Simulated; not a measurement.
# Charge state −1 of O_i (8-fold void) in SiO2 (P3_221), part 2 of 2

One charge state (−1) of a self-interstitial in SiO2 (P3_221), run in a cell of 72 host atoms with 1 O put in.

Plane-wave PAW DFT, PBEsol; relaxation and single points of a defect supercell at fixed charge in a uniform background.

So far. Step 2 (Relaxation, PBEsol): Among the atoms that came to bonding distance: Si1–O73 1.83 Å (from 2.79); Si39–O73 1.71 Å (from 2.48).

### Step 3. Levels and charges at this geometry

Level of this step: plane-wave PAW DFT, PBEsol; single point of a charged defect supercell on the structure relaxed with PBEsol.

Defect states can disperse in a cell of this size, so the energy is taken again at a 2×2×2 shifted mesh, on the relaxed structure. This run also reports how far each state near the gap is spread, and the spin density at the nuclei.

The sampling is now a 2×2×2 shifted mesh.

qm1_M1.point/input.yaml

```yaml
crystal:
  checkpoint: "../qm1_M1.relax.run"
  host: checkpoint
total_charge: -1
basis:
  ecutwfc: 420
  xc_grid: 2
hamiltonian:
  xc: pbesol
kpoints:
  mp_grid: { grid: [2, 2, 2], shift: [0.5, 0.5, 0.5] }
magnetization:
  spin_polarized: true
  initial_magnetization: 1
  spin_locking: { lock_magnetization: hard }
scf:
  occupations: { method: fermi_dirac, width: 0.01 }
  max_iter: 80
output:
  forces: true
  eigenvalues: true
  charged_corrections:
    epsilon: [2.49, 2.49, 2.52]
    static_epsilon: [4.62, 4.62, 4.85]
    defect_position: [1.0, 0.173757, 0.416667]
  eigenstates: { localisation: true }
  populations: true
  efg: {}
checkpoint:
  read: "../qm1_M1.relax.run"
  write: "../qm1_M1.point.run"
  compress: false
  write_wavefunctions: false
  write_every: 100000
```

On the command line:

```
$ dft run input.yaml --threads 8 --pin off --max-ram 22609MiB --backend cpu --events-out ev --progress --plain --runs-dir out
```

Numbers of over 12 decimals in the logs are rounded to 6 here.

What it wrote:

```text
[...]
crystal.checkpoint: the structure is that of <dir>, a `relax` run, at its step 22: its result, under pbesol at a charge of -1 e; 73 atoms read, 0 with a starting moment; crystal.structure_sha256 for this input is
[...]
Crystal: 73 atoms, lattice volume = 922.944 Å³
Basis set: ecut = 420 eV, 18049 PW (Γ), exchange–correlation on 144×144×150 points (8 copies of the dense FFT grid, shifted against one another)
Bands: 269, of which v1, the nominal top of the filled ones, is band 196 counted from 1 (195 counted from 0)
Symmetry: 1 space group operations
[...]
k-points: 4 of 8 (time reversal used)
[...]
Stability of the state it starts from, as read at its close in the collinear treatment: not read negative (Ritz values of 1 − χ₀K, real part plus size of imaginary part, from 1.0 to 1.3, by its mixing steps under no symmetry); [...]
Starting moments: Σ|m| = 1 μB on 73 of 73 sites; this step starts from the density that it was given
[...]
iter 1 solved again at ethr=2.92e-7 eV; its pass at ethr=3.10e-3 eV (dr2=1.14e-3 eV) is discarded
[...]
SCF iter   5: F=-42470.286788 eV  HF=-42470.286788 eV  |F-HF|=1.43e-8  |Δ(HF+E_count)|=   1.82e-8  Δρ=9.52e-7 (↑9.21e-7 ↓9.52e-7)  dr2=3.31e-8  dr2_m=1.99e-10  M=1.000 μB ∫|m|=1.102 μB  ethr=2.56e-11  ⟨swp⟩=7.1  Hψ=6411  notcnv=0
SCF 1 converged in 5 iterations: F = -42470.286788 eV  dr2 = 3.31e-8
[...]
SCF converged after 5 iterations
Magnetization: 1.0000 μB (196.0000 up, 195.0000 down)
Absolute magnetization: 1.1034 μB (∫|ρ↑−ρ↓|, with the PAW one-centre terms)
[...]
Per-site moments (μB) at R_I (Å): [(-0.00212748, 0.683155), (-7.053351998428845e-5, 0.661861), (3.4387901680048045e-5, 0.665274), [... 70 left out ...]
Free energy (F): -42470.286788 eV
[...]
Internal energy: -42470.286788 eV  (E = F + TS)
E sigma→0 (E₀):  -42470.286788 eV
Fermi energy:    4.105168 (↑ 5.933795, ↓ 3.964771) eV
[...]
--- Forces (eV/Å), atoms counted from 1 ---
  atom   1  Si    -0.02130386    -0.00819566     0.01404943
  atom   2  Si     0.00044304     0.00031403     0.00429781
  [... 1 atom left out ...]
  atom   4  O      0.00244201     0.00091840     0.00012546
  atom   5  O      0.00521435    -0.00543238     0.00536399
  [... 1 atom left out ...]
  atom   7  O     -0.00404988     0.00392798     0.00691016
  [... 3 atoms left out ...]
  atom  11  Si    -0.00464437     0.00243777    -0.00613097
  [... 3 atoms left out ...]
  atom  15  O      0.00577505    -0.00139031    -0.00423032
  [... 23 atoms left out ...]
  atom  39  Si     0.00439851     0.00269769    -0.00200064
  [... 13 atoms left out ...]
  atom  53  O      0.00483056    -0.00105848     0.00316715
  [... 5 atoms left out ...]
  atom  59  O      0.00032251    -0.00710136     0.00349445
  [... 13 atoms left out ...]
  atom  73  O      0.00024758    -0.00069305    -0.00383234
  max |Σ_I F_I| component: 7.71e-5 eV/Å
--- PAW observables at the nuclei: V_zz in 10²¹ V/m², potentials from the cell's mean, atoms counted from 1 ---
  atom   1  Si V_zz =    -1.680002   η = 0.9113   by run symmetry: allowed
            electrostatic potential = -1354.929767 V   contact ρ = 12751.453411 e/Å³   contact ρ_s (e/Å³): all electrons -0.283561, valence -0.281751
  [... 4 lines on atoms farther from the defect left out ...]
  atom   4  O  V_zz =    +9.787465   η = 0.3828   by run symmetry: allowed
[...]
atom   5  O  V_zz =    +9.388563   η = 0.1966   by run symmetry: allowed
[...]
atom   7  O  V_zz =    +9.575182   η = 0.0893   by run symmetry: allowed
[...]
atom  11  Si V_zz =    +1.116465   η = 0.5357   by run symmetry: allowed
[...]
atom  15  O  V_zz =    +9.371447   η = 0.1877   by run symmetry: allowed
[...]
atom  39  Si V_zz =    +1.153235   η = 0.9891   by run symmetry: allowed
[...]
atom  53  O  V_zz =    +9.281456   η = 0.2326   by run symmetry: allowed
[...]
atom  59  O  V_zz =    +8.676269   η = 0.4069   by run symmetry: allowed
[...]
atom  73  O  V_zz =   -10.441867   η = 0.9300   by run symmetry: allowed
[...]
F Makov-Payne    = n/a  (the rows are of the electrons' constant alone; dft place-levels tells what screens the charge)
[...]
--- Band table (eV; the first three rows and the last of 8) ---
[...]
[... further k-points left out ...]
--- Löwdin populations: 73 sites ---
  site symbol       q [e]    m [muB]
     0     Si      2.3071    -0.0197
     1     Si      2.2451    -0.0002
  [... 1 atom left out ...]
     3      O      6.7761    -0.0005
     4      O      6.7802    -0.0000
  [... 1 atom left out ...]
     6      O      6.7699     0.0083
  [... 3 atoms left out ...]
    10     Si      2.2391    -0.0001
  [... 3 atoms left out ...]
    14      O      6.7770     0.0000
  [... 23 atoms left out ...]
    38     Si      2.3074    -0.0204
  [... 13 atoms left out ...]
    52      O      6.7772     0.0000
  [... 5 atoms left out ...]
    58      O      6.7808     0.0075
  [... 13 atoms left out ...]
    72      O      6.5704     0.5253
  spilling = 0.013654 (of n_electrons = 391.000000)
```

Wall time 86 s (8 threads of Arm Neoverse V2, shared host); peak memory 8.1 GiB.

Under PBEsol at a 2×2×2 shifted mesh the largest force component on this structure is 0.02 eV/Å.

From eigenstates.tsv, first k-point; energies on the run's zero. The participation number counts the atoms that a state is spread over, of 73; bands count from 0.

| spin | band | energy (eV) | occupation | participation | largest share on | share |
| --- | --- | --- | --- | --- | --- | --- |
| down | 189 | 2.331 | 1.00 | 22.6 | O44 | 0.12 |
| down | 190 | 2.416 | 1.00 | 10.6 | O59 | 0.22 |
| down | 191 | 2.462 | 1.00 | 17.6 | O6 | 0.14 |
| down | 192 | 2.687 | 1.00 | 7.4 | O44 | 0.31 |
| down | 193 | 2.842 | 1.00 | 8.2 | O59 | 0.23 |
| down | 194 | 3.077 | 1.00 | 3.6 | O73 | 0.42 |
| down | 195 | 4.856 | 0.00 | 2.5 | O73 | 0.47 |
| down | 196 | 8.934 | 0.00 | 66.1 | O32 | 0.02 |
| down | 197 | 9.557 | 0.00 | 49.9 | O49 | 0.03 |
| down | 198 | 9.693 | 0.00 | 47.5 | O13 | 0.04 |
| down | 199 | 9.796 | 0.00 | 65.4 | O25 | 0.02 |
| up | 190 | 2.397 | 1.00 | 17.8 | O59 | 0.16 |
| up | 191 | 2.410 | 1.00 | 22.8 | O59 | 0.10 |
| up | 192 | 2.631 | 1.00 | 7.3 | O44 | 0.31 |
| up | 193 | 2.693 | 1.00 | 6.7 | O45 | 0.26 |
| up | 194 | 2.827 | 1.00 | 8.0 | O73 | 0.22 |
| up | 195 | 3.355 | 1.00 | 2.9 | O73 | 0.42 |
| up | 196 | 8.928 | 0.00 | 66.3 | O32 | 0.02 |
| up | 197 | 9.552 | 0.00 | 50.0 | O49 | 0.03 |
| up | 198 | 9.686 | 0.00 | 48.0 | O13 | 0.04 |
| up | 199 | 9.793 | 0.00 | 65.7 | O25 | 0.02 |
| up | 200 | 10.224 | 0.00 | 51.6 | O9 | 0.03 |

Under PBEsol at the first k-point of a 2×2×2 shifted mesh, the highest filled state is spin up, spread over 3 of 73 atoms, and the lowest empty one, 1.50 eV above it, is spin down, spread over 2 of 73 atoms.

Löwdin populations of the atoms near the centre, and their excess over far atoms of the same element, which can also hold differences between inequivalent host sites (the log counts sites from 0):

| atom | distance from the centre (Å) | electrons | excess |
| --- | --- | --- | --- |
| O73 | 1.65 | 6.570 | -0.207 |
| O4 | 2.31 | 6.776 | -0.001 |
| O53 | 2.33 | 6.777 | 0.000 |
| Si39 | 2.39 | 2.307 | 0.064 |
| O15 | 2.39 | 6.777 | 0.000 |
| O7 | 2.41 | 6.770 | -0.007 |
| O59 | 2.42 | 6.781 | 0.004 |
| Si11 | 2.50 | 2.239 | -0.004 |

The largest moments in the atoms' spheres: O73 0.41, O45 0.38, O42 0.02, O7 0.01, O44 0.01, O59 0.01 μB.

Contact couplings A = (2/3) μ0 ge μB gN μN ρs / (2S h), for each element's most abundant magnetic isotope:

| atom | isotope | distance from the centre (Å) | contact spin density (e/Å³) | A (MHz) |
| --- | --- | --- | --- | --- |
| Si1 | 29Si | 2.71 | -0.284 | 37.3 |
| Si39 | 29Si | 2.39 | -0.271 | 35.7 |
| O42 | 17O | 5.17 | 0.117 | -10.5 |
| O45 | 17O | 3.20 | 0.0944 | -8.5 |
| O73 | 17O | 1.65 | 0.0760 | -6.8 |
| O7 | 17O | 2.41 | 0.0678 | -6.1 |
| O6 | 17O | 3.54 | -0.0338 | 3.0 |
| O4 | 17O | 2.31 | -0.0235 | 2.1 |
| O43 | 17O | 2.72 | -0.0215 | 1.9 |
| O58 | 17O | 4.03 | -0.0144 | 1.3 |

### Step 4. Results

```
charge                                                                 : −1
total moment                                                           : 1.00 μB, locked in the input
energy gained in the first finished relaxation of this state as set up : 5.90 eV, from the start as set up
largest displacement from the places given at the start                : 1.65 Å
neighbours of O73                                                      : Si 1.71, Si 1.83, O 2.01, O 2.44, O 2.53, O 2.56 Å
highest filled state at the first k-point                              : spin up, spread over 3 of 73 atoms
lowest empty state at the first k-point                                : 1.50 eV above it, spin down, spread over 2 of 73 atoms
largest moment in an atom's sphere                                     : 0.41 μB on O73; 1 other comes within a tenth of that
largest contact hyperfine coupling                                     : 37 MHz (29Si, Si1)
```

What this shows: At charge −1 the cell relaxes by 5.90 eV from its start (a figure that depends in part on that start) in its first finished relaxation; after the last one (PBEsol) atoms stand up to 1.65 Å from the places given at the start; at the first k-point the highest filled state is spread over 3 of 73 atoms and the lowest empty one lies 1.50 eV above it. The energy fell by 5.896 eV from the randomly displaced start; against the sites as typed, O73 ends farthest off, by 1.65 Å, once the mean shift is taken out. O73 ends 1.65 Å from where it was put, so the defect's name tells the start alone. Keep in mind: PBEsol makes the gap too small and tends to spread out bound carriers.

[Logs are printed without paths, hosts, clocks, repeated set-up lines and the standing remarks that a program may print on its own settings, such as how far it seeks lower states.]

[Hosts, paths, dates, database ids (printed as entryN), source tags and the programs' standing remarks are cut or masked in the printed files.]

[A defect's name tells the site on which it was built; relaxed atoms can leave that site.]

[For some hosts the program warned that the k-mesh of the response run may be too coarse for force constants and the static dielectric constant; such warnings are not shown here.]
